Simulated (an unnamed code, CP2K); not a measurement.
# CP2K on K+ BF4- in vinylene carbonate and gamma-butyrolactone and propylene carbonate on LiCl(100) at 330 K (161 atoms): settings against a plane-wave reference

Wanted: CP2K inputs and outputs for K+ BF4- in vinylene carbonate and gamma-butyrolactone and propylene carbonate on LiCl(100) at 330 K (161 atoms), checked against a plane-wave reference.

Method: the method is named at each step, in CP2K 2026.2.

**1. Starting point**

The cell holds 161 atoms: 32 Li, 32 Cl, 25 C, 18 O, 30 H, 4 B, 16 F and 4 K. Cell: a = 10.280 Å, b = 10.280 Å, c = 22.120 Å, α = 90.0°, β = 90.0°, γ = 90.0°. It derives from LiCl (LiCl(100), 4 layers, 2 x 2 surface cells, a = 5.14 A). 3 vinylene carbonate, 3 gamma-butyrolactone, 1 propylene carbonate, 4 K+, 4 BF4- placed at random, at 1.49 g/cm³, on a fixed slab of LiCl(100), 4 layers, 2 x 2 surface cells, a = 5.14 Å, filling the gap to the slab's periodic image; overlaps pushed apart, then 10 ps at 550 K with stiff harmonic cages for PF6 and BF4 with UFF radii; Joung-Cheatham ions (J. Phys. Chem. B 112, 9020 (2008)); MMFF94 bonds, angles, torsions, charges and radii (Halgren, J. Comput. Chem. 17, 490 (1996)) in harmonic and 12-6 forms; charges of ions scaled by 0.8. Snapshot after 30 ps at 330 K and fixed volume. Then every atom was moved at random, 0.03 Å r.m.s. a Cartesian component (hydrogen 0.6 of that). Regions: solid, 64 atoms (32 Li and 32 Cl); liquid, 97 atoms (25 C, 18 O, 30 H, 4 B, 16 F and 4 K). The structure's axis is c.

The yardstick, on the same geometry:

| Item | Value |
| --- | --- |
| method | Kohn-Sham DFT, PBE, PAW, plane waves (unnamed code); cutoff 420 eV, Γ point, fermi-dirac smearing of 0.05 eV; PAW set soft_2 |
| r.m.s. force component | 1.416 eV/Å |
| longest force | 13 eV/Å |
| pressure | 1.356 GPa |
| gap (highest filled to lowest empty level) | 3.917 eV |
| SCF cycles | 11 |
| time | 56 s on 4 threads of Arm Neoverse V2, shared host |
| CPU time | 3.6 min |

**2. PBE, DZVP-MOLOPT-SR, 800/50 Ry, OT DIIS**

Method: Kohn-Sham DFT, PBE, GTH-PBE pseudopotentials, Gaussian and plane waves, DZVP-MOLOPT-SR-GTH, orbital transformation.

input.inp reads:

```
&GLOBAL
  PROJECT cell
  RUN_TYPE ENERGY_FORCE
  PRINT_LEVEL LOW
&END GLOBAL
&FORCE_EVAL
  METHOD QS
  STRESS_TENSOR ANALYTICAL
  &DFT
    BASIS_SET_FILE_NAME BASIS_MOLOPT
    POTENTIAL_FILE_NAME GTH_POTENTIALS
    &MGRID
      CUTOFF 800
      REL_CUTOFF 50
      NGRIDS 5
    &END MGRID
    &QS
      EPS_DEFAULT 1.0E-12
    &END QS
    &SCF
      SCF_GUESS ATOMIC
      EPS_SCF 1.0E-06
      MAX_SCF 30
      &OT
        MINIMIZER DIIS
        PRECONDITIONER FULL_ALL
        ENERGY_GAP 0.001
      &END OT
      &OUTER_SCF
        EPS_SCF 1.0E-06
        MAX_SCF 8
      &END OUTER_SCF
      &PRINT
        &RESTART OFF
        &END RESTART
      &END PRINT
    &END SCF
    &XC
      &XC_FUNCTIONAL PBE
      &END XC_FUNCTIONAL
    &END XC
    &PRINT
      &MULLIKEN ON
      &END MULLIKEN
      &HIRSHFELD ON
        SHAPE_FUNCTION DENSITY
      &END HIRSHFELD
      &MO_CUBES
        NHOMO 1
        NLUMO 4
        WRITE_CUBE F
      &END MO_CUBES
    &END PRINT
  &END DFT
  &SUBSYS
    &CELL
      A 10.28000 0.00000 0.00000
      B 0.00000 10.28000 0.00000
      C 0.00000 0.00000 22.11963
    &END CELL
    &COORD
      SCALED
      Li 0.00160 0.00485 0.00065
      Cl 0.25319 0.99766 0.00169
      Li 0.00365 0.25026 0.11668
      Cl 0.24850 0.24739 0.11379
      Li 0.24958 0.99793 0.11448
      Cl 0.00092 0.00511 0.11685
      Li 0.24435 0.25148 0.00105
      Cl 0.00253 0.24878 0.00068
      Li 0.00330 0.99610 0.23189
      Cl 0.24202 0.99938 0.23395
      Li 0.99820 0.24873 0.34946
      Cl 0.24609 0.24352 0.34895
      Li 0.25068 0.00115 0.35093
      Cl 0.99765 0.99769 0.34846
      Li 0.24717 0.25449 0.23185
      Cl 0.99996 0.24954 0.23048
      Li 0.00311 0.49642 0.00093
      Cl 0.24712 0.49714 0.00001
      Li 0.00270 0.75074 0.11750
      Cl 0.24678 0.75289 0.11633
      Li 0.25286 0.50342 0.11569
      Cl 0.99996 0.50100 0.11429
      Li 0.24767 0.75535 0.00039
      Cl 0.00361 0.75113 0.99870
      Li 0.99875 0.50298 0.23348
      Cl 0.25196 0.50159 0.23548
      Li 0.00657 0.75511 0.34657
      Cl 0.24750 0.74610 0.34972
      Li 0.25117 0.49632 0.34934
      Cl 0.99886 0.50191 0.34902
      Li 0.25096 0.75126 0.23617
      Cl 0.99742 0.74889 0.22957
      Li 0.50043 0.00026 0.00053
      Cl 0.75439 0.99683 0.00094
      Li 0.50310 0.24700 0.11843
      Cl 0.74687 0.25141 0.11520
      Li 0.74761 0.00026 0.11681
      Cl 0.50182 0.00316 0.11309
      Li 0.74805 0.24655 0.00193
      Cl 0.49918 0.25234 0.99743
      Li 0.50490 0.99967 0.23275
      Cl 0.75407 0.00205 0.23256
      Li 0.49934 0.25032 0.34988
      Cl 0.74571 0.25140 0.35080
      Li 0.75748 0.00422 0.34866
      Cl 0.50143 0.99591 0.34877
      Li 0.75395 0.25164 0.22986
      Cl 0.50155 0.24969 0.23335
      Li 0.49689 0.50152 0.00214
      Cl 0.75594 0.50174 0.99598
      Li 0.49932 0.75344 0.11610
      Cl 0.74581 0.75493 0.11519
      Li 0.75264 0.50042 0.11339
      Cl 0.50066 0.49891 0.11685
      Li 0.75416 0.75051 0.99968
      Cl 0.50155 0.74886 0.00127
[... 101 atom lines left out ...]
      K 0.79744 0.04175 0.57631
      K 0.27468 0.28561 0.48716
      K 0.48066 0.72256 0.84429
      K 0.47515 0.87944 0.56076
    &END COORD
    &KIND Li
      BASIS_SET DZVP-MOLOPT-SR-GTH-q3
      POTENTIAL GTH-PBE-q3
    &END KIND
    &KIND Cl
      BASIS_SET DZVP-MOLOPT-SR-GTH-q7
      POTENTIAL GTH-PBE-q7
    &END KIND
    &KIND C
      BASIS_SET DZVP-MOLOPT-SR-GTH-q4
      POTENTIAL GTH-PBE-q4
    &END KIND
    &KIND O
      BASIS_SET DZVP-MOLOPT-SR-GTH-q6
      POTENTIAL GTH-PBE-q6
    &END KIND
    &KIND H
      BASIS_SET DZVP-MOLOPT-SR-GTH-q1
      POTENTIAL GTH-PBE-q1
    &END KIND
    &KIND B
      BASIS_SET DZVP-MOLOPT-SR-GTH-q3
      POTENTIAL GTH-PBE-q3
    &END KIND
    &KIND F
      BASIS_SET DZVP-MOLOPT-SR-GTH-q7
      POTENTIAL GTH-PBE-q7
    &END KIND
    &KIND K
      BASIS_SET DZVP-MOLOPT-SR-GTH-q9
      POTENTIAL GTH-PBE-q9
    &END KIND
  &END SUBSYS
  &PRINT
    &FORCES ON
    &END FORCES
    &STRESS_TENSOR ON
    &END STRESS_TENSOR
  &END PRINT
&END FORCE_EVAL
```

On the command line:

```bash
> OMP_NUM_THREADS=1 cp2k.psmp -i input.inp > output.txt
```

Numbers of over 12 decimals in the logs are rounded to 6 here.

Log:

```text
CP2K| version string:                                       CP2K version 2026.2
 CP2K| Input file name                                                 input.inp
 GLOBAL| Basis set file name                                        BASIS_MOLOPT
 GLOBAL| Potential file name                                      GTH_POTENTIALS
 GLOBAL| Run type                                                   ENERGY_FORCE
 GLOBAL| Total number of message passing processes                             1
 GLOBAL| Number of threads for this process                                    1
 TOTAL NUMBERS AND MAXIMUM NUMBERS
  Total number of            - Atomic kinds:                                   8
                             - Atoms:                                        161
                             - Shell sets:                                   161
                             - Shells:                                       717
                             - Primitive Cartesian functions:                773
                             - Cartesian basis functions:                   1732
                             - Spherical basis functions:                   1633
  Maximum angular momentum of- Orbital basis functions:                        2
                             - Local part of the GTH pseudopotential:          6
                             - Non-local part of the GTH pseudopotential:      3
 SCF PARAMETERS         Density guess:                                    ATOMIC
                        max_scf:                                              30
                        eps_scf:                                        1.00E-06
                        Outer loop SCF in use
                        eps_scf                                         1.00E-06
                        max_scf                                                8
 Extrapolation method: initial_guess
 Number of electrons:                                                        718
[... lines left out ...]
  Step     Update method    Convergence         Total energy    Change
[... lines left out ...]
  Total energy:                                             -1681.554549
[... lines left out ...]
                                         safer DIIS on
  Preconditioner : FULL_ALL            : diagonalization, state selective
  Precond_solver : DEFAULT
  stepsize       :    0.15000000                  energy_gap     :    0.00100000
  eps_taylor     :   0.10000E-15                  max_taylor     :             4
  ----------------------------------- OT ---------------------------------------
  Step     Update method              Convergence         Total energy    Change
[...]
26 OT DIIS     0.15E+00            0.00000102     -1683.9334085798 -1.55E-08
    27 OT DIIS     0.15E+00            0.00000060     -1683.9334085920 -1.22E-08
  *** SCF run converged in    27 steps ***
  Electronic density on regular grids:       -718.0000000000       -0.0000000000
  Core density on regular grids:              717.9999999994       -0.0000000006
  Total charge density on r-space grids:       -0.0000000006
  Total charge density g-space grids:          -0.0000000006
  Overlap energy of the core charge distribution:               6.20192e-05
  Self energy of the core charge distribution:              -3686.843425
  Core Hamiltonian energy:                                    948.466270
  Hartree energy:                                            1423.140928
  Exchange-correlation energy:                               -368.697244
  Total energy:                                             -1683.933409
  outer SCF iter =    2 RMS gradient =   0.60E-06 energy =      -1683.9334085920
  outer SCF loop converged in   2 iterations or   57 steps
 !-----------------------------------------------------------------------------!
                     Mulliken Population Analysis
 #  Atom  Element  Kind  Atomic population                           Net charge
       1     Li       1          2.493167                              0.506833
       2     Cl       2          7.502069                             -0.502069
       3     Li       1          2.559663                              0.440337
[...]
160     K        8          8.316719                              0.683281
     161     K        8          8.248480                              0.751520
 # Total charge                            718.000000                 -0.000000
 !-----------------------------------------------------------------------------!
 !-----------------------------------------------------------------------------!
                           Hirshfeld Charges
  #Atom  Element  Kind  Ref Charge     Population                    Net charge
      1       Li     1       3.000          2.822                         0.178
      2       Cl     2       7.000          7.171                        -0.171
      3       Li     1       3.000          2.882                         0.118
[...]
160       K      8       9.000          8.646                         0.354
    161       K      8       9.000          8.662                         0.338
  Total Charge                                                           -0.000
 !-----------------------------------------------------------------------------!
  Eigenvalues of the occupied subspace spin            1
      -1.63746252     -1.63221688     -1.62968146     -1.62943765
      -1.62927533     -1.62891263     -1.62889585     -1.62762225
      -1.62760650     -1.62760542     -1.62510327     -1.62463465
[...]
-0.01447685     -0.01337778     -0.01205809     -0.01174813
      -0.01115167     -0.01091952     -0.00630055
 Fermi Energy [eV] :   -0.171447
  Using OT eigensolver for additional unoccupied orbitals spin            1
  Lowest Eigenvalues of the unoccupied subspace spin            1
 OT| Eigensolver reached convergence in 257 iterations
       0.13949459      0.14234936      0.14562621      0.14949533
 HOMO - LUMO gap [eV] :    3.967287
 ENERGY| Total FORCE_EVAL ( QS ) energy [hartree]          -1683.933409
 FORCES| Atomic forces [hartree/bohr]
 FORCES|   Atom     x               y               z               |f|
 FORCES|      1  1.11338633E-04 -2.59684830E-03  7.76861251E-03   8.19190806E-03
 FORCES|      2 -4.32914493E-03  2.18449331E-03 -5.16587537E-03   7.08517997E-03
 FORCES|      3 -3.16666678E-04 -1.87297112E-04 -8.18434120E-04   8.97325138E-04
[...]
FORCES|    160 -4.54873725E-03  6.32869030E-03  3.91811261E-04   7.80364322E-03
 FORCES|    161  2.18456692E-03  6.88879968E-03  4.42056847E-03   8.47167748E-03
 FORCES| Sum    -1.64561299E-03 -1.80329322E-04 -2.67962854E-03
 FORCES| Total atomic force                                       3.14975712E-03
 STRESS| Analytical stress tensor [bar]
 STRESS|                        x                   y                   z
 STRESS|      x        9.99694565320E+03  -7.74119745336E+02   1.81599856168E+03
 STRESS|      y       -7.74119745336E+02   2.89315280571E+04  -4.30426810865E+03
 STRESS|      z        1.81599856168E+03  -4.30426810865E+03   1.77449542821E+04
 STRESS| 1/3 Trace                                             1.88911426641E+04
```

Banners, paths, timers and routine set-up lines are dropped from the logs unmarked, and long logs keep their key lines alone; longer cuts are marked.

Compared with the plane-wave run:

| Quantity | Value |
| --- | --- |
| r.m.s. force component | 1.447 eV/Å |
| r.m.s. difference of force components | 126 meV/Å |
| longest difference of force vectors | 746.1 meV/Å |
| force difference over r.m.s. force | 8.892 % |
| slope of forces against the reference's | 1.018 |
| correlation of force components | 0.9963 |
| gap (highest filled to lowest empty level) | 3.967 eV |
| gap difference | 0.0504 eV |
| pressure | 1.889 GPa |
| pressure difference | 0.5335 GPa |

Length of the force difference by element (eV/Å):

```csv
element,atoms,mean,most
B,4,0.13,0.20
C,25,0.24,0.61
Cl,32,0.018,0.038
F,16,0.40,0.75
H,30,0.043,0.17
K,4,0.030,0.037
Li,32,0.028,0.060
O,18,0.36,0.74
```

The surroundings of Cl14, picked at random, nearest first, numbered as they follow in the input and with coordinates relative to it.

| atom | x | y | z | distance (Å) | bonds | Hirshfeld charge (e) | Fx | Fy | Fz (eV/Å) |
| --- | --- | --- | --- | --- | --- | --- | --- | --- | --- |
| Cl14 | 0.00 | 0.00 | 0.00 | 0.00 | 5 | -0.18 | -0.07 | 0.08 | 0.13 |
| Li45 | -2.47 | 0.07 | 0.00 | 2.47 | 5 | 0.17 | -0.18 | -0.02 | -0.16 |
| Li27 | 0.09 | -2.49 | -0.04 | 2.50 | 5 | 0.17 | -0.03 | -0.05 | -0.20 |
| Li9 | 0.06 | -0.02 | -2.58 | 2.58 | 6 | 0.12 | -0.04 | 0.08 | 0.03 |
| Li11 | 0.01 | 2.58 | 0.02 | 2.58 | 5 | 0.19 | -0.09 | -0.04 | -0.38 |
| Li13 | 2.60 | 0.04 | 0.05 | 2.60 | 5 | 0.16 | -0.02 | -0.16 | -0.12 |
| O130 | 1.87 | 0.33 | 2.74 | 3.33 | 2 | -0.19 | -2.07 | -1.47 | 2.14 |
| Cl10 | 2.51 | 0.02 | -2.53 | 3.57 | 6 | -0.13 | 0.26 | 0.02 | -0.07 |
| Cl60 | -2.53 | -2.53 | 0.01 | 3.57 | 5 | -0.18 | 0.06 | -0.07 | 0.20 |

Forces lie 8.9 % from the reference's.

**3. GFN1-xTB, OT DIIS**

Method: GFN1-xTB tight binding (the program's own implementation), orbital transformation.

input.inp reads:

```
&GLOBAL
  PROJECT cell
  RUN_TYPE ENERGY_FORCE
  PRINT_LEVEL LOW
&END GLOBAL
&FORCE_EVAL
  METHOD QS
  STRESS_TENSOR ANALYTICAL
  &DFT
    &QS
      METHOD XTB
      &XTB
        GFN_TYPE 1
        DO_EWALD T
        CHECK_ATOMIC_CHARGES F
      &END XTB
    &END QS
    &SCF
      SCF_GUESS ATOMIC
      EPS_SCF 1.0E-06
      MAX_SCF 30
      &OT
        MINIMIZER DIIS
        PRECONDITIONER FULL_SINGLE_INVERSE
      &END OT
      &OUTER_SCF
        EPS_SCF 1.0E-06
        MAX_SCF 8
      &END OUTER_SCF
      &PRINT
        &RESTART OFF
        &END RESTART
      &END PRINT
    &END SCF
    &PRINT
      &MULLIKEN ON
      &END MULLIKEN
      &MO_CUBES
        NHOMO 1
        NLUMO 4
        WRITE_CUBE F
      &END MO_CUBES
    &END PRINT
  &END DFT
  &SUBSYS
    &CELL
      A 10.28000 0.00000 0.00000
      B 0.00000 10.28000 0.00000
      C 0.00000 0.00000 22.11963
    &END CELL
    &TOPOLOGY
      COORD_FILE_NAME structure.xyz
      COORD_FILE_FORMAT XYZ
    &END TOPOLOGY
  &END SUBSYS
  &PRINT
    &FORCES ON
    &END FORCES
    &STRESS_TENSOR ON
    &END STRESS_TENSOR
  &END PRINT
&END FORCE_EVAL
```

structure.xyz reads:

```xyz
161

Li 0.01645 0.04986 0.01438
Cl 2.60279 10.25594 0.03738
Li 0.03752 2.57267 2.58092
Cl 2.55458 2.54317 2.51699
Li 2.56568 10.25872 2.53226
Cl 0.00946 0.05253 2.58468
Li 2.51192 2.58521 0.02323
Cl 0.02601 2.55746 0.01504
Li 0.03392 10.23991 5.12932
Cl 2.48797 10.27363 5.17489
Li 10.26150 2.55694 7.72993
Cl 2.52981 2.50339 7.71864
Li 2.57699 0.01182 7.76244
Cl 10.25584 10.25625 7.70781
Li 2.54091 2.61616 5.12844
Cl 10.27959 2.56527 5.09813
Li 0.03197 5.10320 0.02057
Cl 2.54039 5.11060 0.00022
Li 0.02776 7.71761 2.59906
Cl 2.53690 7.73971 2.57318
[... 137 atom lines left out ...]
K 8.19768 0.42919 12.74776
K 2.82371 2.93607 10.77580
K 4.94118 7.42792 18.67538
K 4.88454 9.04064 12.40380
```

On the command line:

```bash
> OMP_NUM_THREADS=2 cp2k.psmp -i input.inp > output.txt
```

Log:

```text
CP2K| version string:                                       CP2K version 2026.2
 CP2K| Input file name                                                 input.inp
 GLOBAL| Basis set file name                                           BASIS_SET
 GLOBAL| Potential file name                                           POTENTIAL
 GLOBAL| Run type                                                   ENERGY_FORCE
 GLOBAL| Total number of message passing processes                             1
 GLOBAL| Number of threads for this process                                    2
                  #####   #####        #          ####### ######
                 #     # #     #      #              #    #     #
                 #     # #           #    ##   ##    #    #     #
[... lines left out ...]
 Number of electrons:                                                        622
[... lines left out ...]
  Step     Update method    Convergence         Total energy    Change
[... lines left out ...]
  *** SCF run converged in    24 steps ***
[... lines left out ...]
  Total energy:                                              -396.220625
[... lines left out ...]
  outer SCF loop converged in   1 iterations or   24 steps
[... lines left out ...]
       5     Li         1                 0.483791                      0.516209
[...]
160     K          8                 0.027436                      0.972564
     161     K          8                 0.067067                      0.932933
 # Total charge                         622.000000                     -0.000000
  Eigenvalues of the occupied subspace spin            1
      -0.81152493     -0.80992304     -0.80925393     -0.80855604
      -0.80779396     -0.80753054     -0.80068698     -0.79878973
      -0.79824672     -0.79789748     -0.79729944     -0.79685353
[...]
-0.30515800     -0.30498381     -0.30468192     -0.30249931
      -0.30158243     -0.30094901     -0.29815857     -0.29786097
      -0.29736235     -0.29441198     -0.29391926
 Fermi Energy [eV] :   -7.997950
 ENERGY| Total FORCE_EVAL ( QS ) energy [hartree]           -396.220625
 FORCES| Atomic forces [hartree/bohr]
 FORCES|   Atom     x               y               z               |f|
 FORCES|      1  3.92508088E-04 -2.71440801E-03  8.58983893E-03   9.01706195E-03
 FORCES|      2 -3.89694768E-03  2.17834812E-03 -1.43925141E-03   4.69071917E-03
 FORCES|      3 -6.61486030E-04 -2.21847904E-04  1.34685572E-03   1.51683901E-03
[...]
FORCES|    160  1.14144305E-03  6.94585013E-04 -2.13696695E-03   2.52031116E-03
 FORCES|    161 -2.53902673E-04  1.23469558E-03 -4.95457277E-04   1.35440676E-03
 FORCES| Sum     3.73063126E-15  1.89874158E-14 -3.50132250E-15
 FORCES| Total atomic force                                       1.96646594E-14
 STRESS| Analytical stress tensor [bar]
 STRESS|                        x                   y                   z
 STRESS|      x       -4.98867777363E+04  -1.44398996159E+02   2.42783562948E+03
 STRESS|      y       -1.44398996159E+02  -3.51539868749E+04  -2.86773825375E+03
 STRESS|      z        2.42783562948E+03  -2.86773825375E+03  -3.59591793786E+04
 STRESS| 1/3 Trace                                            -4.03333146633E+04
```

Numbers from this run, and their distance from the reference:

```yaml
r_m_s_force_component: 1.459 eV/Å
r_m_s_difference_of_force_components: 323 meV/Å
longest_difference_of_force_vectors: 1637 meV/Å
force_difference_over_r_m_s_force: 22.81 %
slope_of_forces_against_the_reference_s: 1.005
correlation_of_force_components: 0.9752
pressure: -4.033 GPa
pressure_difference: -5.389 GPa
```

Against the first run (8.9 %), the force difference from the reference is 23 % (24 SCF steps against 57); the model has changed, so this is no error of the program alone.

(Part 1 of 2 ends here.)

[Also dropped from logs without a mark: logging warnings of Python, and SIESTA's first energy breakdown and zero terms.]

[Logs are printed without paths, hosts, clocks, repeated set-up lines and the standing remarks that a program may print on its own settings, such as how far it seeks lower states.]

[Hosts, paths, dates, database ids (printed as entryN), source tags and the programs' standing remarks are cut or masked in the printed files.]

[The MMFF94 radii named for the starting cell were scaled by 0.96; in molecules described by MMFF94, hydrogen bound to N, O or S took a small fixed 12-6 site in their place.]
